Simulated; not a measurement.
# Polarisability and absorbance of two-dimensional GaSe (model structure), part 2 of 2

Wanted: the polarisability per area and the absorbance of a GaSe (model structure) sheet. The structure is a model built here, which may or may not match a known phase.

DFT, PBE, plane-wave PAW, default files, scalar-relativistic, independent-particle optical response without local fields.

So far. Step 3 (Ground state and bands): There is a gap, 1.67 eV on the path, so no carriers' term is needed. The cell is left with forces up to 0.01 eV/Å after its relaxation.

## 4. Spectrum

With the density converged, the vertical transitions are summed over the zone.

This step: DFT, PBE, plane-wave PAW, default files, scalar-relativistic, independent-particle optical response without local fields.

Input file input.yaml:

```yaml
crystal:
  lattice:
    - [3.8259006632, 0.0, 0.0]
    - [1.9129503316, 3.3133271667, 0.0]
    - [0.0, 0.0, 19.79]
  atoms:
    - { symbol: Se, position: [0.0, 0.0, 0.6210185794] }
    - { symbol: Se, position: [0.3333333333, 0.3333333333, 0.3789814206] }
    - { symbol: Ga, position: [0.6666666667, 0.6666666667, 0.5621916285] }
    - { symbol: Ga, position: [0.6666666667, 0.6666666667, 0.4378083715] }
kpoints:
  mp_grid: { grid: [8, 8, 1] }
scf:
  occupations: { method: fixed }
hamiltonian:
  xc: pbe
  pseudopotentials: { kind: paw }
output:
  optics:
    e_range: [0, 15]
    de: 0.05
    sigma: 0.1
    nscf_kmesh: { grid: [15, 15, 1] }
    bands: { spectra_wanted_up_to: 15 }
```

Run with:

```bash
$ dft run input.yaml --threads 4 --pin off --max-ram 8192MiB --backend cpu --events-out ev --progress --plain --runs-dir out
```

Numbers of over 12 decimals in the logs are rounded to 6 here.

The program printed:

```text
[...]
Crystal: 4 atoms, lattice volume = 250.867 Å³
Basis set: ecut = 420 eV, 4903 PW (Γ)
Bands: 35, of which v1, the nominal top of the filled ones, is band 29 counted from 1 (28 counted from 0)
Symmetry: 12 space group operations
[...]
k-points: 10 of 64
[...]
SCF iter   1: F=—  HF=-18506.554244 eV  |F-HF|=—  |Δ(HF+E_count)|=         —  Δρ=1.11e-3  dr2=2.84e-3  ethr=1.77e-3  ⟨swp⟩=5.4  Hψ=1188  notcnv=0  defer=39
[...]
SCF iter  10: F=-18506.553606 eV  HF=-18506.553606 eV  |F-HF|=2.18e-11  |Δ(HF+E_count)|=  8.00e-11  Δρ=2.01e-8  dr2=1.09e-12  ethr=1.00e-12  ⟨swp⟩=10.9  Hψ=1508  notcnv=0
SCF 1 converged in 10 iterations: F = -18506.553606 eV  dr2 = 1.09e-12
[...]
output.optics: what the bands over the 82 summed would add to eps1, eps2 and the energy-loss function is held between a lower and an upper bound (7 Lanczos steps). eps1, eps2 and their loss function (loss_summed_bands) are given on every row as the summed bands alone make them. Along an axis, on a row where the two bounds hold the loss function to about 1 % of the greater of itself and 0.5 % of |1/eps|, its cell (loss_completed) is given, with the completed eps1 and eps2 that it is formed of (a cell that is left empty reads nan in the table and null in the record). The two bounds hold it so along every axis on all 301 rows up to 15.000 eV. [rest of the remark cut]
SCF converged after 10 iterations
Free energy (F): -18506.553606 eV
[...]
Internal energy: -18506.553606 eV  (E = F + TS)
E sigma→0 (E₀):  -18506.553606 eV
Fermi energy:    -0.917370 eV
[...]
--- Band table (eV; the first three rows and the last of 10) ---
  k-point 0: bands = [... 25 lower, -1.6085, -1.5203, -1.5203, -1.0111, 0.7523, 1.8476, 3.6863, 3.6863, ... 2 higher]
  k-point 1: bands = [... 25 lower, -2.4442, -1.8554, -1.7185, -0.9174, 1.5603, 2.6133, 3.1336, 3.9396, ... 2 higher]
  k-point 2: bands = [... 25 lower, -3.0800, -2.3405, -2.1422, -1.0965, 1.6374, 2.3812, 3.0927, 4.2796, ... 2 higher]
  k-point 9: bands = [... 25 lower, -4.3565, -2.8865, -2.7656, -2.1865, 2.0736, 2.5074, 2.6467, 5.0351, ... 2 higher]
```

Wall time 27 s (4 threads of AMD EPYC 9R14 (Zen 4), shared host); peak memory 1.3 GiB; 99 s of CPU time.

Numbers from this step:

- static polarisability along x: 4.942 Å
- onset (0.5 % absorbance, or the direct gap if higher): 2.206 eV
- strongest absorbance peak: 4.806 eV
- peak absorbance: 31.93 %
- least direct gap on the mesh: 1.763 eV
- bands summed: 82
- spectra valid up to: 20.39 eV
- program's estimate of the k-sum error in Im epsilon: 0.04 %
- electrons in the f-sum: 19.80

The absorbance of the free sheet, E ∥ x or y has structure finer than the step of the table below, so its rows give means over 0.5 eV, whole bins alone (the curve runs from 0 to 15 eV). Peaks (eV: height): 3.90: 25.8, 4.80: 31.9.

Table of absorbance of the free sheet, E ∥ x or y by photon energy; means over each step:

```csv
photon energy (eV),"absorbance of the free sheet, E ∥ x or y (%)"
1.5,0
2.0,0.110
2.5,2.80
3.0,5.03
3.5,9.20
4.0,20.7
4.5,19.3
5.0,28.3
5.5,25.1
6.0,14.5
6.5,10.3
7.0,9.87
7.5,9.13
8.0,7.52
8.5,9.58
9.0,9.11
9.5,8.96
10.0,6.72
10.5,5.49
11.0,5.05
11.5,4.12
12.0,3.38
12.5,2.85
13.0,2.57
13.5,2.92
14.0,2.50
14.5,2.49
```

The Im polarisability per area, E ∥ x or y has structure finer than the step of the table below, so its rows give means over 0.5 eV, whole bins alone (the curve runs from 0 to 15 eV). Peaks (eV: height): 3.90: 14.5, 4.80: 16.3.

Im polarisability per area, E ∥ x or y against photon energy; means over each step:

```csv
photon energy (eV),"Im polarisability per area, E ∥ x or y (Å)"
1.5,0
2.0,0.0789
2.5,1.80
3.0,2.79
3.5,4.64
4.0,10.7
4.5,8.82
5.0,13.0
5.5,10.1
6.0,4.55
6.5,2.79
7.0,2.49
7.5,2.12
8.0,1.60
8.5,1.97
9.0,1.76
9.5,1.64
10.0,1.14
10.5,0.872
11.0,0.762
11.5,0.590
12.0,0.459
12.5,0.370
13.0,0.319
13.5,0.351
14.0,0.288
14.5,0.277
```

The Re polarisability per area, E ∥ x or y by photon energy:

```csv
photon energy (eV),"Re polarisability per area, E ∥ x or y (Å)"
0.0,4.94
0.5,5.01
1.0,5.23
1.5,5.67
2.0,6.64
2.5,7.45
3.0,7.63
3.5,10.9
4.0,2.72
4.5,7.96
5.0,-1.16
5.5,-5.03
6.0,-5.26
6.5,-2.85
7.0,-2.95
7.5,-2.70
8.0,-1.70
8.5,-1.73
9.0,-1.53
9.5,-1.62
10.0,-2.03
10.5,-1.64
11.0,-1.48
11.5,-1.40
12.0,-1.22
12.5,-1.12
13.0,-0.919
13.5,-0.859
14.0,-0.783
14.5,-0.729
15.0,-0.671
```

## 5. Static response with local fields

A static field by perturbation theory: the induced potential is included, and the Born charges come with it.

This step: DFT, PBE, plane-wave PAW, default files, scalar-relativistic, static field response by perturbation theory with local fields.

input.yaml, the sections that differ from step 4:

```yaml
crystal:
  lattice:
    - [3.8259006632, 0.0, 0.0]
    - [1.9129503316, 3.3133271667, 0.0]
    - [0.0, 0.0, 19.79]
  atoms:
    - { symbol: Se, position: [0.0, 0.0, 0.6210185794] }
    - { symbol: Se, position: [0.3333333333, 0.3333333333, 0.3789814206] }
    - { symbol: Ga, position: [0.6666666667, 0.6666666667, 0.5621916285] }
    - { symbol: Ga, position: [0.6666666667, 0.6666666667, 0.4378083715] }
  periodic: [true, true, false]
dielectric: {}
# kpoints, scf, hamiltonian: as in step 4
# output: removed
```

The program printed:

```text
[...]
Warning: crystal.symmetry: narrowed to the stabiliser of the run's FFT grids — unitary ops 12 → 6. A dielectric: run reduces its k-points by its symmetry operations and, unless it solves one direction alone, fills in the field directions that it does not solve by them, which is exact only for operations that map its FFT grids onto themselves: under any other, a row that it fills in would bear another direction's share of the grids' error, or an atom's Born charges a like atom's. Excluded: 6 operations. The run can therefore solve more perturbations, solve them on more k-points, or both, and cost more. [rest of the remark cut]
[...]
Crystal: 4 atoms, lattice volume = 423.138 Å³
Basis set: ecut = 420 eV, 8247 PW (Γ), exchange–correlation on 54×54×450 points (8 copies of the dense FFT grid, shifted against one another)
Bands: 35, of which v1, the nominal top of the filled ones, is band 29 counted from 1 (28 counted from 0)
Symmetry: 12 space group operations
k-points: 21 of 64 (irreducible under 2 space group operations, time reversal used)
[...]
SCF iter   1: F=—  HF=-18506.555822 eV  |F-HF|=—  |Δ(HF+E_count)|=         —  Δρ=8.64e-4  dr2=2.82e-3  ethr=1.77e-3  ⟨swp⟩=6.9  Hψ=2827  notcnv=0  defer=82
[...]
SCF iter   9: F=-18506.553612 eV  HF=-18506.553612 eV  |F-HF|=2.62e-10  |Δ(HF+E_count)|=   3.66e-9  Δρ=4.97e-8  dr2=9.24e-12  ethr=1.00e-12  ⟨swp⟩=18.8  Hψ=4165  notcnv=0
SCF 1 converged in 9 iterations: F = -18506.553612 eV  dr2 = 9.24e-12
[...]
DFPT response loops at Γ: preconditioner auto → none (the input reference at scf.mixing.eps_inf says where Resta's filter doesn't serve); β = 0.50; Broyden in place of MSR1
── the response to a field inside a basis, on 10×10×1 k-points: an SCF that follows is theirs, and a resumed run solves both again ──
Bands: 30, of which v1, the nominal top of the filled ones, is band 29 counted from 1 (28 counted from 0)
k-points: 30
[...]
Eigensolver: Dense (30 Hₖ)
SCF iter   1: F=—  HF=-18506.531618 eV  |F-HF|=—  |Δ(HF+E_count)|=         —  Δρ=1.13e-4  dr2=2.41e-5  ethr=1.00e-1
[...]
SCF iter   5: F=-18506.531626 eV  HF=-18506.531626 eV  |F-HF|=1.93e-9  |Δ(HF+E_count)|=   1.26e-9  Δρ=1.47e-6  dr2=1.01e-8  ethr=1.77e-10
SCF 1 converged in 5 iterations: F = -18506.531626 eV  dr2 = 1.01e-8
[...]
SCF converged after 9 iterations
Free energy (F): -18506.553612 eV
[...]
Internal energy: -18506.553612 eV  (E = F + TS)
E sigma→0 (E₀):  -18506.553612 eV
Fermi energy:    -5.769672 eV
[...]
--- Band table (eV; the first three rows and the last of 21) ---
  k-point 0: bands = [... 25 lower, -6.4608, -6.3726, -6.3726, -5.8634, -4.1001, -3.0047, -1.1660 (-1.1660°), -1.1660 (-1.1660°), ... 2 higher]
  k-point 1: bands = [... 25 lower, -7.2965, -6.7077, -6.5708, -5.7697, -3.2920, -2.2390, -1.7186 (-1.7186°), -0.9127 (-0.9127°), ... 2 higher]
  k-point 2: bands = [... 25 lower, -7.9323, -7.1928, -6.9945, -5.9488, -3.2149, -2.4711, -1.7596, -0.5727 (-0.5727°), ... 2 higher]
  k-point 20: bands = [... 25 lower, -8.7997, -8.3305, -7.5272, -6.6325, -2.6875, -2.3418, -1.9188, 0.0854, ... 2 higher]
  ° read free of the cell's end (the report's vacuum.weakly_bound_levels)
--- Dielectric response (ions clamped): 3 representative field directions + reference, inside a basis on a mesh of 100 k-points (Σ response iterations 21) ---
  ε∞ (high-frequency dielectric tensor):
        2.719203     0.000000     0.000000
        0.000000     2.719203    -0.000000
        0.000000    -0.000000     1.203003
  α∞ (the layer's polarisability for a field applied outside it; Å, Gaussian; ε∞ is over the cell's 33.380 Å):
        4.566689     0.000000     0.000000
        0.000000     4.566689    -0.000000
        0.000000    -0.000000     0.539234
  Born effective charges Z* (e; rows j = field, columns β = displacement):
    site 0:
        -2.35226   -0.00000   -0.00000
        -0.00000   -2.35226    0.00000
        -0.00000    0.00000   -0.14709
    site 1:
        -2.35226   -0.00000   -0.00000
        -0.00000   -2.35226    0.00000
        -0.00000    0.00000   -0.14709
    site 2:
         2.35226    0.00000    0.00000
         0.00000    2.35226   -0.00000
         0.00000   -0.00000    0.14709
    site 3:
         2.35226    0.00000    0.00000
         0.00000    2.35226   -0.00000
         0.00000   -0.00000    0.14709
  Z* charge neutrality: 4.442e-3 e pre-enforcement
  solved inside a basis spanned on kpoints, on 10×10×1 k-points transformed towards the longest dipole: ε∞ is read to err by 8.8e-3, Z* by 1.8e-2 e (field_mesh: kpoints solves on kpoints); Z* is corrected for what the basis lacks
```

Elapsed: 53 s, on 4 threads; peak memory 2.1 GiB; 3.2 min of CPU time.

Numbers from this step:

* static polarisability along x: 4.567 Å

Polarisability per area with local fields (Å):

```
4.57 0.00 0.00
0.00 4.57 0.00
0.00 0.00 0.54
```

Diagonal elements. Born, by row:

```csv
atom,Z*xx (e),Z*yy (e),Z*zz (e)
Se1,-2.352,-2.352,-0.147
Se2,-2.352,-2.352,-0.147
Ga3,2.352,2.352,0.147
Ga4,2.352,2.352,0.147
```

The principal values of the polarisability per area with local fields are 0.54, 4.57 and 4.57 Å.

## 6. What came out

```json
{
 "gap on the path": "1.67 eV",
 "least direct gap on the path": "1.76 eV",
 "static polarisability along x": "4.94 Å",
 "onset (0.5 % absorbance, or the direct gap if higher)": "2.21 eV",
 "strongest absorbance peak": "4.81 eV",
 "peak absorbance": "31.9 %",
 "static polarisability along x (static response with local fields)": "4.57 Å"
}
```

What this shows: At this level (PBE, independent particles) the GaSe sheet has a static in-plane polarisability of 4.94 Å (4.57 Å with local fields) and absorbs 1.1 % of green light at normal incidence. The gap is indirect (1.67 eV), so absorption without phonons can begin only at the direct gap of 1.76 eV. The absorbance passes 0.5 % only at 2.21 eV, 0.44 eV above the least direct gap: the lowest transitions are weak or forbidden for this polarisation, or few states take part. In the base run the highest peak of the absorbance is 31.9 % of normally incident light, at 4.81 eV (E ∥ x, up to 15 eV). With local fields and the functional's kernel the static response is 4.57 against 4.94 for independent particles (-8 %). In the base spectrum excitons and phonon-assisted transitions are missing, and so are local fields; PBE gaps are as a rule too small, which pulls the onset down and the polarisability up. In the base run ε includes the program's bounded estimate of what the bands above those summed add. In the base run the cell is 19.8 Å high, and the in-plane polarisability is (ε − 1) times that height over 4π; a run in another cell uses its own height. Besides steps told in other documents, this task had 1 step that the program refused or didn't finish; those not told in a step above aren't shown.

[Logs are printed without paths, hosts, clocks, repeated set-up lines and the standing remarks that a program may print on its own settings, such as how far it seeks lower states.]

[Hosts, paths, dates, database ids (printed as entryN), source tags and the programs' standing remarks are cut or masked in the printed files.]
